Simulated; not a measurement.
## Sensitivity of the G0W0 gap of InSe (R3m)

A base run on InSe (R3m), then changed inputs.

Program: an electronic-structure code. Level of theory: G0W0 on r2SCAN, plane waves, PAW. Results are calculated unless marked as measured.

## (1) Set-up

It takes space group R3m (No. 160, trigonal). The conventional cell has a = 4.000 Å, b = 4.000 Å, c = 24.950 Å, α = 90.00°, β = 90.00°, γ = 120.00°. In has 3 Se at 2.64 Å and 1 In at 2.80 Å nearest. Nearest to In lie 3 Se at 2.64 Å and 1 In at 2.80 Å. Se has 3 In at 2.64 Å nearest. Se has 3 In at 2.64 Å nearest. Farther neighbours and most contacts between anions are not listed.

The cell and positions come from the Crystallography Open Database and are kept as given unless a step says otherwise. The default PAW set here is soft_2. Its files were made with PBE.

## (2) The base run: 4×4×4 mesh, 121 empty bands, screening to 60 eV

Now the one-shot GW correction: screening in the RPA, then the self-energy of the levels asked for.

input.yaml

```yaml
crystal:
  lattice:
    - [2.0, 1.1547005384, 8.3166666667]
    - [-2.0, 1.1547005384, 8.3166666667]
    - [0.0, -2.3094010768, 8.3166666667]
  atoms:
    - { symbol: In, position: [0.0, 0.0, 0.0] }
    - { symbol: In, position: [0.1122, 0.1122, 0.1122] }
    - { symbol: Se, position: [0.6155, 0.6155, 0.6155] }
    - { symbol: Se, position: [0.83, 0.83, 0.83] }
kpoints:
  mp_grid: { grid: [4, 4, 4] }
hamiltonian:
  xc: r2scan
scf:
  occupations: { method: fixed }
gw:
  n_empty_bands: 121
  ecut_chi: 60
  qp_bands: [v2, c2]
  qp_kpoints: band_edges
  screening: { model: contour_deformation }
```

On the command line:

```
$ dft run input.yaml --threads 3 --pin off --max-ram 92160MiB --backend cuda --events-out ev --progress --plain --runs-dir out --devices 1 --max-vram 13GiB
```

Numbers of over 12 decimals in the logs are rounded to 6 here.

Output:

```text
GPUs: using 1 of 1 available (devices: 1).
Engine: dft, x86_64-unknown-linux-gnu
Pseudopotentials: kind: paw
Pseudopotential: In, paw, valence charge 13, recommended cutoff 500 eV (meta_gga), In.paw
Pseudopotential: Se, paw, valence charge 16, recommended cutoff 500 eV (meta_gga), Se.paw
Functional definition: r2SCAN
  parameter k0 = 0.174
  parameter k1 = 0.065
  parameter a1 = 4.9479
  exchange = r2scan_x(k0 = k0, k1 = k1, a1 = a1)
  correlation = r2scan_c
device memory: the entry about to start is reckoned to put 3.8 GiB on a device that reports 59.3 GiB free (of which the cap on the GPU budget leaves the run 13.0 GiB)
GPU FFT provider: cuFFT
GPU libraries: cuBLAS 13.8.2, cuFFT 12.4.0, cuSOLVER 12.3.4
Crystal: 4 atoms, lattice volume = 115.239 Å³
Basis set: ecut = 500 eV, 2947 PW (Γ), exchange–correlation on 256×256×256 points (64 copies of the dense FFT grid, shifted against one another)
Bands: 35, of which v1, the nominal top of the filled ones, is band 29 counted from 1 (28 counted from 0)
Symmetry: 6 space group operations
Space group: R3m (ITA 160), of the structure as read, at distance tolerance 4.9e-5 Å
k-points: 13 of 64 (time reversal used)
Non-local potential: In, projectors of the file, l = 0: 2, l = 1: 2, l = 2: 2, l = 3: 2
Non-local potential: Se, projectors of the file, l = 0: 2, l = 1: 2, l = 2: 3, l = 3: 1
PAW form: soft (Blöchl's): semilocal exchange-correlation on the pseudo side does not see the compensation charge
PAW frozen core: In, regenerated for the run's functional (the file was generated under x = pbe(κ = 0.804, μ = 0.219515), c = pbe(β = 0.066725))
PAW frozen core: Se, regenerated for the run's functional (the file was generated under x = pbe(κ = 0.804, μ = 0.219515), c = pbe(β = 0.066725))
PAW one-centre angular grid: In, 590 points (default); XC on 289 of its mesh's 2783 points in the sphere
PAW one-centre angular grid: Se, 590 points (default); XC on 160 Gauss nodes
Initial density: superposition of atomic densities (neutral atoms: chi_scale 0, normalization atom), corrected by the library's trained network
Initial wavefunctions: pseudopotential atomic-orbital guess
GPU buffer pool allocated for 262144 grid points (all kernels)
GPU transforms: local potential and band sums: pruned to the plane-wave sphere, on 64×64×64
Functional: x = r2scan, c = r2scan; τ floored in thin density (d = 2e-4 eV/Å³)
SCF iter   1: F=—  HF=-22182.504228 eV  |F-HF|=—  |Δ(HF+E_count)|=         —  Δρ=6.27e-3  dr2=3.95e-2  dr2_τ=1.63e-2  ethr=1.77e-3  ⟨swp⟩=5.0  Hψ=1632  notcnv=0  defer=52
preconditioner: auto → Resta (q_TF=auto, 2.433 Å⁻¹)  ε∞=3.1  [insulator: Δε(μ)=0.797 eV  Ē_g=14.831 eV  n_scr=30 (ndim 8)  ℏωp=21.3 eV  f_vac=0.077  ε∞_Penn≈3.1]
[...]
E_ewald      = -5408.437302
  E_core_change = -1.598449  (= ΣΔE_core)
  E_smearing   = -0.000000  (= −TS)
  E_closure    = 0.000000  (closes the sum)
  Σ components = -22182.516963   (vs F -22182.516963, Δ=0.00e0)
--- Band table (eV; the first three rows and the last of 13) ---
  k-point 0: bands = [... 25 lower, 5.8676, 5.8676, 5.9996, 5.9996, 9.4032, 9.8540, 11.9696, 11.9696, ... 2 higher]
  k-point 1: bands = [... 25 lower, 5.2185, 5.2604, 5.4498, 6.1994, 9.5778, 9.7996, 11.6964, 11.9465, ... 2 higher]
  k-point 2: bands = [... 25 lower, 4.7734, 4.8005, 4.9602, 5.5381, 8.6967, 9.5902, 11.2931, 11.6532, ... 2 higher]
  k-point 12: bands = [... 25 lower, 5.7957, 6.0794, 6.0794, 7.2987, 8.1124, 9.9053, 11.8729, 11.8729, ... 2 higher]
--- G₀W₀: contour deformation, 7 samples at zero and on the imaginary axis and 1 off it, 64 q-points, 121 empty bands' worth ---
  eigenvalues of the whole cell's RPA ε∞ on this k-mesh (on a slab, of 1 + 4πα/V) = 8.1559, 8.1559, 12.3042; static W/v taken at q = 0 is 0.127273
  bands read: the sum over 150 bands ends inside a degenerate multiplet in 1 slot, whose members it reads at an even weight; the widest, k=12: bands 150 to 151 (counted from 1) at 1/2 each
  gw.qp_kpoints: band_edges: 8 of 13 stored k-points solved, in 1 pass; an edge of the gap read off the rows below is read off those points alone
    valence top: of the k-points left out ik 8 came nearest to being solved in a further pass, in band 29 (counted from 1, as in the quasiparticle table): it holds the edge there only if its correction is more favourable than any solved in that band by at least 0.796 eV; those differ by 0.205 eV
    conduction bottom: of the k-points left out ik 7 came nearest to being solved in a further pass, in band 30 (counted from 1, as in the quasiparticle table): it holds the edge there only if its correction is more favourable than any solved in that band by at least 0.602 eV; those differ by 0.304 eV
  `?` marks the rows in doubt; gw_qp.tsv's column doubts and the gw_qp event give each row's grounds
    ik  band        ε_KS         Σx   Σc(E_QP)       V_xc       Z   E_QP_lin       E_QP  E_QP is
     2    28      4.9602   -17.2612     2.3173   -14.8125  0.7527     4.8284     4.8288  root
     2    29      5.5381   -15.6663     1.7548   -13.7344  0.7640     5.3604     5.3611  root
     2    30      8.6967    -7.7650    -3.1673   -11.2166  0.7994     8.9824     8.9809  root
     2    31      9.5902    -9.6654    -3.5063   -13.7165  0.7829    10.1469    10.1350  root
     3    28      5.5541   -17.8869     2.2009   -15.6151  0.7605     5.4832     5.4834  root
     3    29      6.4359   -16.0662     1.5515   -14.4032  0.7722     6.3241     6.3243  root
     3    30      9.3994    -9.3632    -3.3775   -13.2453  0.7918     9.9115     9.9041  root
     3    31      9.7898    -8.0911    -3.5304   -12.0357  0.7885    10.2088    10.2039  root
[...]
11    31     10.1893   -10.4476    -3.5618   -14.6529  0.7769    10.8557    10.8328  root ?
    12    28      6.0794   -18.3155     2.1175   -16.1868  0.7652     6.0682     6.0682  root
    12    29      7.2987   -16.3246     1.1969   -15.1216  0.7803     7.2926     7.2926  root
    12    30      8.1124   -10.2526    -2.9996   -13.7012  0.8006     8.5654     8.5614  root
    12    31      9.9053    -8.0969    -3.7515   -12.2493  0.7926    10.3106    10.3061  root
[key lines of the parts left out:]
SCF converged after 7 iterations
Free energy (F): -22182.516963 eV
Fermi energy:    7.298662 eV
```

The job ended after 23 s (1 × NVIDIA H100 80GB HBM3 (shared by 6 runs) with 3 threads of AMD EPYC 7R13 (Zen 3), shared host; peak memory 1.9 GiB).

The column dr2 measures how far the density is from self-consistency, as an energy; F and HF (Harris–Foulkes) agree once it is small.

Numbers from this step:

```
bands summed                                 : 150
RPA ε∞ on this mesh (eigenvalues)            : 8.156, 8.156, 12.30
plane waves in the screening matrix          : 137
q-points in the mesh                         : 64
G0W0 gap on the mesh                         : 1.269 eV
k of the valence top                         : -0.5, -0.5, -0.5
k of the conduction bottom                   : -0.5, -0.5, -0.5
starting gap on the mesh                     : 0.8137 eV
Z at the valence top                         : 0.7803
Z at the conduction bottom                   : 0.8006
least direct G0W0 gap on the computed points : 1.269 eV
```

The gap on the mesh goes from 0.81 eV to 1.27 eV, a correction of +0.46 eV. Between the two edge states, bare exchange in place of the xc potential would open the gap by 4.65 eV, and correlation takes back 4.20 eV.

## (3) Variant: fewer bands

Changes to input.yaml since step 2:

```diff
@@ -17,3 +17,3 @@
 gw:
-  n_empty_bands: 121
+  n_empty_bands: 87
   ecut_chi: 60
```

Output:

```text
GPUs: using 1 of 1 available (devices: 1).
[...]
GPU FFT provider: cuFFT
GPU libraries: cuBLAS 13.8.2, cuFFT 12.4.0, cuSOLVER 12.3.4
Crystal: 4 atoms, lattice volume = 115.239 Å³
Basis set: ecut = 500 eV, 2947 PW (Γ), exchange–correlation on 256×256×256 points (64 copies of the dense FFT grid, shifted against one another)
Bands: 35, of which v1, the nominal top of the filled ones, is band 29 counted from 1 (28 counted from 0)
[... 1 set-up line as in the run before ...]
[...]
k-points: 13 of 64 (time reversal used)
[...]
GPU buffer pool allocated for 262144 grid points (all kernels)
[...]
SCF iter   1: F=—  HF=-22182.504228 eV  |F-HF|=—  |Δ(HF+E_count)|=         —  Δρ=6.27e-3  dr2=3.95e-2  dr2_τ=1.63e-2  ethr=1.77e-3  ⟨swp⟩=5.0  Hψ=1632  notcnv=0  defer=52
[...]
SCF iter   7: F=-22182.516963 eV  HF=-22182.516963 eV  |F-HF|=1.94e-8  |Δ(HF+E_count)|=   2.27e-7  Δρ=4.98e-6  dr2=3.98e-8  dr2_τ=2.19e-9  ethr=1.72e-10  ⟨swp⟩=9.6  Hψ=1767  notcnv=0
SCF 1 converged in 7 iterations: F = -22182.516963 eV  dr2 = 3.98e-8
[...]
NSCF: frozen V_eff on 13 k-points
[...]
G₀W₀ screening: q 1/13
[... further progress lines ...]
[...]
SCF converged after 7 iterations
Free energy (F): -22182.516963 eV
[...]
Internal energy: -22182.516963 eV  (E = F + TS)
E sigma→0 (E₀):  -22182.516963 eV
Fermi energy:    7.298662 eV
[...]
--- Band table (eV; the first three rows and the last of 13) ---
  k-point 0: bands = [... 25 lower, 5.8676, 5.8676, 5.9996, 5.9996, 9.4032, 9.8540, 11.9696, 11.9696, ... 2 higher]
  k-point 1: bands = [... 25 lower, 5.2185, 5.2604, 5.4498, 6.1994, 9.5778, 9.7996, 11.6964, 11.9465, ... 2 higher]
  k-point 2: bands = [... 25 lower, 4.7734, 4.8005, 4.9602, 5.5381, 8.6967, 9.5902, 11.2931, 11.6532, ... 2 higher]
  k-point 12: bands = [... 25 lower, 5.7957, 6.0794, 6.0794, 7.2987, 8.1124, 9.9053, 11.8729, 11.8729, ... 2 higher]
[...]
2    28      4.9602   -17.2612     2.4096   -14.8125  0.7528     4.9211     4.9212  root
     2    29      5.5381   -15.6663     1.8463   -13.7344  0.7639     5.4524     5.4526  root
     2    30      8.6967    -7.7650    -3.0732   -11.2166  0.7995     9.0781     9.0750  root
     2    31      9.5902    -9.6654    -3.3929   -13.7165  0.7831    10.2749    10.2484  root ?
     3    28      5.5541   -17.8869     2.2976   -15.6151  0.7607     5.5800     5.5800  root
     3    29      6.4359   -16.0662     1.6470   -14.4032  0.7722     6.4199     6.4199  root
     3    30      9.3994    -9.3632    -3.2625   -13.2453  0.7920    10.0356    10.0189  root
     3    31      9.7898    -8.0911    -3.4247   -12.0357  0.7886    10.3192    10.3096  root
     5    28      5.3666   -17.1630     2.3648   -14.7832  0.7479     5.3515     5.3515  root
[...]
5    31     10.0015    -9.5221    -3.3540   -13.5153  0.7808    10.6632    10.6407  root ?
[...]
10    30      9.5561   -10.3036    -3.2978   -14.3008  0.7866    10.2899    10.2555  root ?
[...]
11    31     10.1893   -10.4476    -3.2640   -14.6529  0.7770    10.9908    11.1306  root ?
    12    28      6.0794   -18.3155     2.2178   -16.1868  0.7654     6.1684     6.1686  root
    12    29      7.2987   -16.3246     1.2969   -15.1216  0.7805     7.3924     7.3926  root
    12    30      8.1124   -10.2526    -2.8815   -13.7012  0.8007     8.6891     8.6795  root
    12    31      9.9053    -8.0969    -3.6372   -12.2493  0.7929    10.4297    10.4205  root
```

Elapsed: 25 s, on 1 × NVIDIA H100 80GB HBM3 (shared by 6 runs) with 3 threads; peak memory 1.9 GiB; 40 s of CPU time.

Against the base:

| setting | base | variant |
| --- | --- | --- |
| empty bands | 121 | 87 |

| quantity | variant | base |
| --- | --- | --- |
| starting gap on the mesh | 0.814 | 0.814 |
| G0W0 gap on the mesh | 1.287 | 1.269 |
| least direct G0W0 gap on the computed points | 1.287 | 1.269 |
| Z at the valence top | 0.780 | 0.780 |
| Z at the conduction bottom | 0.801 | 0.801 |

## (4) Outcome

```yaml
base: 1.27 eV, 23 s
fewer_bands: 1.29 eV, 25 s
```

**Reading.** Fewer bands: the gap moves by +0.02 eV; such settings are too crude to quote. All runs here use a coarse mesh and modest cutoffs; they test settings and are not final values. The many-body steps are scalar-relativistic: spin-orbit coupling is not in them.

[Paths, hosts, dates, memory and timing lines, banners, echoed tables and standing remarks are left out of the program output.]

[Logs are printed without paths, hosts, clocks, repeated set-up lines and the standing remarks that a program may print on its own settings, such as how far it seeks lower states.]

[Runs of the session that timed out or met a known fault of the program may be left out.]

[Cells called generated may have been cut or substituted from an entry of the Crystallography Open Database or the Materials Project.]

[Hosts, paths, dates, database ids (printed as entryN), source tags and the programs' standing remarks are cut or masked in the printed files.]
